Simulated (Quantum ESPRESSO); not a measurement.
# Monolayer T-PtS2: surface electronic structure, part 4 of 7

Aim: the bands that angle-resolved photoemission would see on monolayer T-PtS2, and the vacuum level. Spin–orbit coupling is left out of the bands unless a step names it.

Quantum ESPRESSO 7.5; DFT, PBEsol, plane waves, ultrasoft GBRV pseudopotentials, scalar-relativistic.

So far, gap on the k-mesh (eV): step 2 (the crystal that the slab is cut from: self-consistent run) 0.775.

### 5. Relaxation

System of this step: PtS2. The cell holds 3 atoms: 2 S and 1 Pt. Cell: a = 3.543 Å, b = 3.543 Å, c = 17.288 Å, α = 90.0°, β = 90.0°, γ = 120.0°. It derives from PtS2. How the cell was made: sheets cut from a layered crystal; 1 sheet. Regions: L1, 1 atom (1 S); L2, 1 atom (1 Pt); L3, 1 atom (1 S). Vacuum lies along c.

Levels and vacuum steps follow bond lengths, so the atoms are relaxed first. A dispersion term is on.

The input, relax.in:

```
&control
  calculation = 'relax'
  prefix = 'pes'
  outdir = './tmp'
  pseudo_dir = './pp'
  tprnfor = .true.
  nstep = 45
  forc_conv_thr = 0.00117
/
&system
  ibrav = 0
  nat = 3
  ntyp = 2
  ecutwfc = 40.0
  ecutrho = 200.0
  occupations = 'smearing'
  nbnd = 22
  smearing = 'fd'
  degauss = 0.00147
  vdw_corr = 'dft-d3'
  dftd3_version = 4
/
&electrons
  conv_thr = 1.8e-08
  mixing_beta = 0.3
  electron_maxstep = 120
  mixing_mode = 'local-TF'
/
&ions
/
ATOMIC_SPECIES
S 32.0600 s_pbesol_v1.4.uspp.F.UPF
Pt 195.0840 pt_pbesol_v1.4.uspp.F.UPF
CELL_PARAMETERS angstrom
 3.543200000 0.000000000 0.000000000
 -1.771600000 3.068501211 0.000000000
 0.000000000 0.000000000 17.287615200
ATOMIC_POSITIONS crystal
S 0.333333333 0.666666667 0.566163412
Pt 0.000000000 0.000000000 0.500000000
S 0.666666667 0.333333333 0.433836588
K_POINTS automatic
6 6 1 0 0 0
```

Run with:

```sh
OMP_NUM_THREADS=1 mpirun -n 4 pw.x -nk 4 -in relax.in > relax.out
```

Log:

```text
[banner, memory and clock lines left out]
Program PWSCF v.7.5 starts

          URL

     Message from routine setup:
     using ibrav=0 with symmetry is DISCOURAGED, use correct ibrav instead

     G-vector sticks info

     bravais-lattice index     =            0
     lattice parameter (alat)  =       6.6957  a.u.
     unit-cell volume          =    1268.3925 (a.u.)^3
     number of atoms/cell      =            3
     number of atomic types    =            2
     number of electrons       =        28.00
     number of Kohn-Sham states=           22
     kinetic-energy cutoff     =      40.0000  Ry
     charge density cutoff     =     200.0000  Ry
     scf convergence threshold =      1.8E-08
     mixing beta               =       0.3000
     number of iterations used =            8  local-TF  mixing
     energy convergence thresh.=      1.0E-04
     force convergence thresh. =      1.2E-03
     Exchange-correlation= SLA  PW   PSX  PSC
                           (   1   4  10   8   0   0   0)
     nstep                     =           45

     celldm(1)=   6.695678  celldm(2)=   0.000000  celldm(3)=   0.000000
     celldm(4)=   0.000000  celldm(5)=   0.000000  celldm(6)=   0.000000

     crystal axes: (cart. coord. in units of alat)
               a(1) = (   1.000000   0.000000   0.000000 )
               a(2) = (  -0.500000   0.866025   0.000000 )
               a(3) = (   0.000000   0.000000   4.879097 )

     reciprocal axes: (cart. coord. in units 2 pi/alat)
               b(1) = (  1.000000  0.577350 -0.000000 )
               b(2) = (  0.000000  1.154701  0.000000 )
               b(3) = (  0.000000 -0.000000  0.204956 )

     PseudoPot. # 1 for S  read from file:
     ./pp/s_pbesol_v1.4.uspp.F.UPF
     Pseudo is Ultrasoft + core correction, Zval =  6.0
     Generated by new atomic code, or converted to UPF format
     Using radial grid of  907 points,  6 beta functions with:
                l(1) =   0
                l(2) =   0
                l(3) =   1
                l(4) =   1
                l(5) =   2
                l(6) =   2
     Q(r) pseudized with  8 coefficients,  rinner =    1.300   1.300   1.300
                                                       1.300   1.300

     PseudoPot. # 2 for Pt read from file:
     ./pp/pt_pbesol_v1.4.uspp.F.UPF
     Pseudo is Ultrasoft + core correction, Zval = 16.0
     Generated by new atomic code, or converted to UPF format
     Using radial grid of  985 points,  6 beta functions with:
                l(1) =   0
                l(2) =   0
                l(3) =   1
                l(4) =   1
                l(5) =   2
                l(6) =   2
     Q(r) pseudized with  8 coefficients,  rinner =    1.300   1.300   1.300
                                                       1.300   1.300

     atomic species   valence    mass     pseudopotential
     S                 6.00    32.06000     S ( 1.00)
     Pt               16.00   195.08400     Pt( 1.00)

     12 Sym. Ops., with inversion, found

   Cartesian axes

     site n.     atom                  positions (alat units)
         1        S      tau(   1) = (  -0.0000000   0.5773503   2.7623660  )
         2        Pt     tau(   2) = (   0.0000000   0.0000000   2.4395483  )
         3        S      tau(   3) = (   0.5000000   0.2886751   2.1167306  )

     DFT-D3 Dispersion Correction (3-body terms):
       Reference C6 values for interpolation:

         atom   Coordination number   C6
         S          0.000           268.01
         S          0.995           261.99
         S          1.990           251.62
         Pt         0.000           782.29
         Pt         1.919           692.72
         Pt         6.667           673.75

       Values used:

         atom   Coordination number  R0_AB[au]  C6      C8
         S          3.497            3.128    251.62  12327.25
         Pt         6.311            3.168    673.75  70061.90
         S          3.497            3.128    251.62  12327.25

         Molecular C6 ( Ry / a.u.^6 ) =      3322.79

     number of k points=     7  Fermi-Dirac smearing, width (Ry)=  0.0015
                       cart. coord. in units 2pi/alat
        k(    1) = (   0.0000000   0.0000000   0.0000000), wk =   0.0555556
        k(    2) = (   0.0000000   0.1924501   0.0000000), wk =   0.3333333
        k(    3) = (   0.0000000   0.3849002   0.0000000), wk =   0.3333333
        k(    4) = (   0.0000000  -0.5773503   0.0000000), wk =   0.1666667
        k(    5) = (   0.1666667   0.2886751   0.0000000), wk =   0.3333333
        k(    6) = (   0.1666667   0.4811252   0.0000000), wk =   0.6666667
        k(    7) = (   0.3333333   0.5773503   0.0000000), wk =   0.1111111

     Dense  grid:    60507 G-vectors     FFT dimensions: (  32,  32, 150)

     Smooth grid:    43457 G-vectors     FFT dimensions: (  27,  27, 135)

     Initial potential from superposition of free atoms

     starting charge      27.4999, renormalised to      28.0000

     negative rho (up, down):  1.787E-01 0.000E+00
     Starting wfcs are   20 randomized atomic wfcs +    2 random wfcs

     per-process dynamical memory:    53.0 Mb

     Self-consistent Calculation

     iteration #  1     ecut=    40.00 Ry     beta= 0.30
     Davidson diagonalization with overlap
     ethr =  1.00E-02,  avg # of iterations =  8.4

     negative rho (up, down):  1.697E-01 0.000E+00

     total energy              =    -258.83091007 Ry
     estimated scf accuracy    <       2.27746284 Ry

     iteration #  2     ecut=    40.00 Ry     beta= 0.30
     Davidson diagonalization with overlap
     ethr =  8.13E-03,  avg # of iterations =  1.0

     negative rho (up, down):  1.659E-01 0.000E+00

     total energy              =    -258.51235208 Ry
     estimated scf accuracy    <       0.93623649 Ry

     iteration #  3     ecut=    40.00 Ry     beta= 0.30
     Davidson diagonalization with overlap
     ethr =  3.34E-03,  avg # of iterations =  2.0

     negative rho (up, down):  1.759E-01 0.000E+00

     total energy              =    -258.69738759 Ry
     estimated scf accuracy    <       0.02313663 Ry

     iteration #  4     ecut=    40.00 Ry     beta= 0.30
     Davidson diagonalization with overlap
     ethr =  8.26E-05,  avg # of iterations =  8.7

     negative rho (up, down):  1.889E-01 0.000E+00

     total energy              =    -258.70292663 Ry
     estimated scf accuracy    <       0.01003611 Ry

     iteration #  5     ecut=    40.00 Ry     beta= 0.30
     Davidson diagonalization with overlap
     ethr =  3.58E-05,  avg # of iterations =  1.7

     negative rho (up, down):  1.873E-01 0.000E+00

[...]
total energy              =    -258.70635092 Ry
     estimated scf accuracy    <          5.9E-09 Ry

     iteration #  9     ecut=    40.00 Ry     beta= 0.30
     Davidson diagonalization with overlap
     ethr =  2.10E-11,  avg # of iterations =  4.0

[...]
total energy              =    -258.70635090 Ry
     estimated scf accuracy    <          3.0E-09 Ry

     iteration # 10     ecut=    40.00 Ry     beta= 0.30
     Davidson diagonalization with overlap
     ethr =  1.06E-11,  avg # of iterations =  2.0

[...]
End of self-consistent calculation

[...]
k = 0.0000-0.5774 0.0000 (  5454 PWs)   bands (ev):

[...]
k = 0.1667 0.4811 0.0000 (  5418 PWs)   bands (ev):

[...]
k = 0.3333 0.5774 0.0000 (  5409 PWs)   bands (ev):

[...]
5.3530   7.3856   7.3856   7.7359   7.7520   8.5183

     the Fermi energy is    -0.2109 ev

!    total energy              =    -258.70635090 Ry
     estimated scf accuracy    <          1.5E-10 Ry
     smearing contrib. (-TS)   =      -0.00000000 Ry
     internal energy E=F+TS    =    -258.70635090 Ry

     The total energy is F=E-TS. E is the sum of the following terms:
     one-electron contribution =    -965.15167728 Ry
     hartree contribution      =     485.73554452 Ry
     xc contribution           =     -73.32910134 Ry
     ewald contribution        =     294.08323779 Ry
     DFT-D3 Dispersion         =      -0.04435459 Ry

     convergence has been achieved in  10 iterations

     negative rho (up, down):  1.685E-01 0.000E+00

     Forces acting on atoms (cartesian axes, Ry/au):

     atom    1 type  1   force =     0.00000000    0.00000000    0.00027454
     atom    2 type  2   force =     0.00000000   -0.00000000    0.00000000
     atom    3 type  1   force =     0.00000000    0.00000000   -0.00027454

     Total force =     0.000388     Total SCF correction =     0.000014
     Energy error            =      6.6E-04 Ry
     Gradient error          =      2.7E-04 Ry/Bohr

     number of scf cycles    =   4
     number of bfgs steps    =   3

     energy             old  =    -258.7056914590 Ry
     energy             new  =    -258.7063509022 Ry

     CASE: energy            _new < energy            _old

     new trust radius        =       0.0009874859 bohr
     new conv_thr            =       0.0000000002 Ry

ATOMIC_POSITIONS (crystal)
S                0.3333333330        0.6666666670        0.5698559411
Pt              -0.0000000000       -0.0000000000        0.5000000000
S                0.6666666670        0.3333333330        0.4301440589

     XML data file
     NEW-OLD atomic charge density approx. for the potential

     negative rho (up, down):  1.685E-01 0.000E+00

     per-process dynamical memory:    56.0 Mb

     Self-consistent Calculation

     iteration #  1     ecut=    40.00 Ry     beta= 0.30
     Davidson diagonalization with overlap
     ethr =  1.00E-06,  avg # of iterations =  2.0

     Threshold (ethr) on eigenvalues was too large:
     Diagonalizing with lowered threshold

     Davidson diagonalization with overlap
     ethr =  8.84E-10,  avg # of iterations =  4.6

     negative rho (up, down):  1.685E-01 0.000E+00

     total energy              =    -258.70635117 Ry
     estimated scf accuracy    <       0.00000004 Ry

     iteration #  2     ecut=    40.00 Ry     beta= 0.30
     Davidson diagonalization with overlap
     ethr =  1.57E-10,  avg # of iterations =  1.0

     negative rho (up, down):  1.685E-01 0.000E+00

     total energy              =    -258.70635117 Ry
     estimated scf accuracy    <       0.00000002 Ry

     iteration #  3     ecut=    40.00 Ry     beta= 0.30
     Davidson diagonalization with overlap
     ethr =  8.47E-11,  avg # of iterations =  2.0

     negative rho (up, down):  1.685E-01 0.000E+00

     total energy              =    -258.70635117 Ry
     estimated scf accuracy    <          1.5E-09 Ry

     iteration #  4     ecut=    40.00 Ry     beta= 0.30
     Davidson diagonalization with overlap
     ethr =  5.41E-12,  avg # of iterations =  3.4

     negative rho (up, down):  1.685E-01 0.000E+00

     total energy              =    -258.70635117 Ry
     estimated scf accuracy    <          2.8E-10 Ry

     iteration #  5     ecut=    40.00 Ry     beta= 0.30
     Davidson diagonalization with overlap
     ethr =  1.00E-12,  avg # of iterations =  2.9

     negative rho (up, down):  1.685E-01 0.000E+00

     End of self-consistent calculation

          k = 0.0000 0.0000 0.0000 (  5393 PWs)   bands (ev):

[...]
3.7678   4.0393   4.5809   4.6160   6.1078   6.4662

          k = 0.0000 0.1925 0.0000 (  5420 PWs)   bands (ev):

[...]
4.3772   4.6913   5.1675   5.2738   6.1561   6.7522

          k = 0.0000 0.3849 0.0000 (  5420 PWs)   bands (ev):

[...]
4.0306   5.6805   5.8765   6.1136   6.7972   7.5624

          k = 0.0000-0.5774 0.0000 (  5454 PWs)   bands (ev):

   -54.5774 -54.5606 -54.4391 -14.1716 -13.7663  -8.2318  -6.8176  -5.7998
    -5.5723  -3.9332  -3.8585  -3.7768  -3.3737  -3.0520   1.2733   1.4619
     3.9037   5.0086   6.8133   7.4626   7.9518   8.0331

          k = 0.1667 0.2887 0.0000 (  5401 PWs)   bands (ev):

   -54.5679 -54.5595 -54.4401 -14.9180 -13.6912  -7.1580  -7.0602  -6.3612
    -5.6161  -5.4866  -3.7904  -2.4644  -2.1503  -1.6176   0.4851   0.5616
     5.2161   5.3728   5.4668   6.2855   6.6675   7.2920

          k = 0.1667 0.4811 0.0000 (  5418 PWs)   bands (ev):

   -54.5745 -54.5634 -54.4390 -14.1504 -13.8093  -7.7267  -6.9457  -6.1323
    -5.4021  -5.2484  -3.8574  -3.6636  -2.9476  -2.1010   0.5650   1.0751
     4.6972   6.1765   6.7622   7.1403   7.6857   8.1843

          k = 0.3333 0.5774 0.0000 (  5409 PWs)   bands (ev):

   -54.5707 -54.5707 -54.4387 -13.8486 -13.8486  -7.2180  -7.0097  -7.0097
    -5.1771  -5.1771  -4.2435  -3.9655  -2.3823  -2.3823   0.5537   0.5537
     5.3503   7.3840   7.3840   7.7361   7.7533   8.5186

     the Fermi energy is    -0.2105 ev

!    total energy              =    -258.70635117 Ry
     estimated scf accuracy    <          1.3E-10 Ry
     smearing contrib. (-TS)   =      -0.00000000 Ry
     internal energy E=F+TS    =    -258.70635117 Ry

     The total energy is F=E-TS. E is the sum of the following terms:
     one-electron contribution =    -965.04123970 Ry
     hartree contribution      =     485.68121198 Ry
     xc contribution           =     -73.32836178 Ry
     ewald contribution        =     294.02638963 Ry
     DFT-D3 Dispersion         =      -0.04435130 Ry

     convergence has been achieved in   5 iterations

     negative rho (up, down):  1.685E-01 0.000E+00

     Forces acting on atoms (cartesian axes, Ry/au):

     atom    1 type  1   force =     0.00000000   -0.00000000    0.00000048
     atom    2 type  2   force =     0.00000000    0.00000000    0.00000000
     atom    3 type  1   force =    -0.00000000   -0.00000000   -0.00000048

     Total force =     0.000001     Total SCF correction =     0.000015
     SCF correction compared to forces is large: reduce conv_thr to get better values
     Energy error            =      2.7E-07 Ry
     Gradient error          =      4.8E-07 Ry/Bohr

     bfgs converged in   5 scf cycles and   4 bfgs steps
     (criteria: energy <  1.0E-04 Ry, force <  1.2E-03 Ry/Bohr)

     End of BFGS Geometry Optimization

     Final energy             =    -258.7063511685 Ry

     File ./tmp/pes.bfgs deleted, as requested
Begin final coordinates

ATOMIC_POSITIONS (crystal)
S                0.3333333330        0.6666666670        0.5698559411
Pt              -0.0000000000       -0.0000000000        0.5000000000
S                0.6666666670        0.3333333330        0.4301440589
End final coordinates

     XML data file, charge density, pseudopotentials, collected wavefunctions

                                        0.00s GPU  (     401 calls)
```

Run time: 30 s. Hardware: 4 MPI ranks of Intel Xeon 6975P-C (Granite Rapids), shared host; 2 min of CPU time.

The steps of the relaxation:

| step | energy less that of the first step (eV) | largest force (eV/Å) |
| --- | --- | --- |
| 1 | 0.0000 | 0.8794 |
| 2 | -0.0272 | 0.6233 |
| 3 | -0.0465 | 0.3488 |
| 4 | -0.0555 | 0.0071 |
| 5 | -0.0555 | 0.0000 |

The atoms that moved most (Å):

| atom | dx | dy | dz | length |
| --- | --- | --- | --- | --- |
| S3 | 0.000 | 0.000 | -0.064 | 0.064 |
| S1 | 0.000 | 0.000 | 0.064 | 0.064 |

Final coordinates:

```cif
data_structure
_symmetry_space_group_name_H-M 'P 1'
_symmetry_Int_Tables_number 1
_cell_length_a 3.5432
_cell_length_b 3.5432
_cell_length_c 17.2876
_cell_angle_alpha 90.000
_cell_angle_beta 90.000
_cell_angle_gamma 120.000
_cell_volume 187.96
loop_
_atom_site_label
_atom_site_type_symbol
_atom_site_fract_x
_atom_site_fract_y
_atom_site_fract_z
_atom_site_occupancy
S1 S 0.33333 0.66667 0.56986 1
Pt2 Pt 0.00000 0.00000 0.50000 1
S3 S 0.66667 0.33333 0.43014 1
```

A gap read on the k-mesh alone can miss the band edges.

Numbers from this step:

- free energy: -3519.8792 eV
- Fermi energy: -0.2105 eV
- gap on the k-mesh: 2.055 eV

The relaxation ends 19 meV an atom lower, with a largest force of 1.2e-5 eV/Å.

[end of part 4 of 7]

[Logs are printed without paths, hosts, clocks, repeated set-up lines and the standing remarks that a program may print on its own settings, such as how far it seeks lower states.]

[Hosts, paths, dates, database ids (printed as entryN), source tags and the programs' standing remarks are cut or masked in the printed files.]

[Maps of the electrostatic potential energy from the unnamed code leave out the sawtooth potential of an applied field or a dipole correction, so their vacuum need not be flat; work functions include it.]
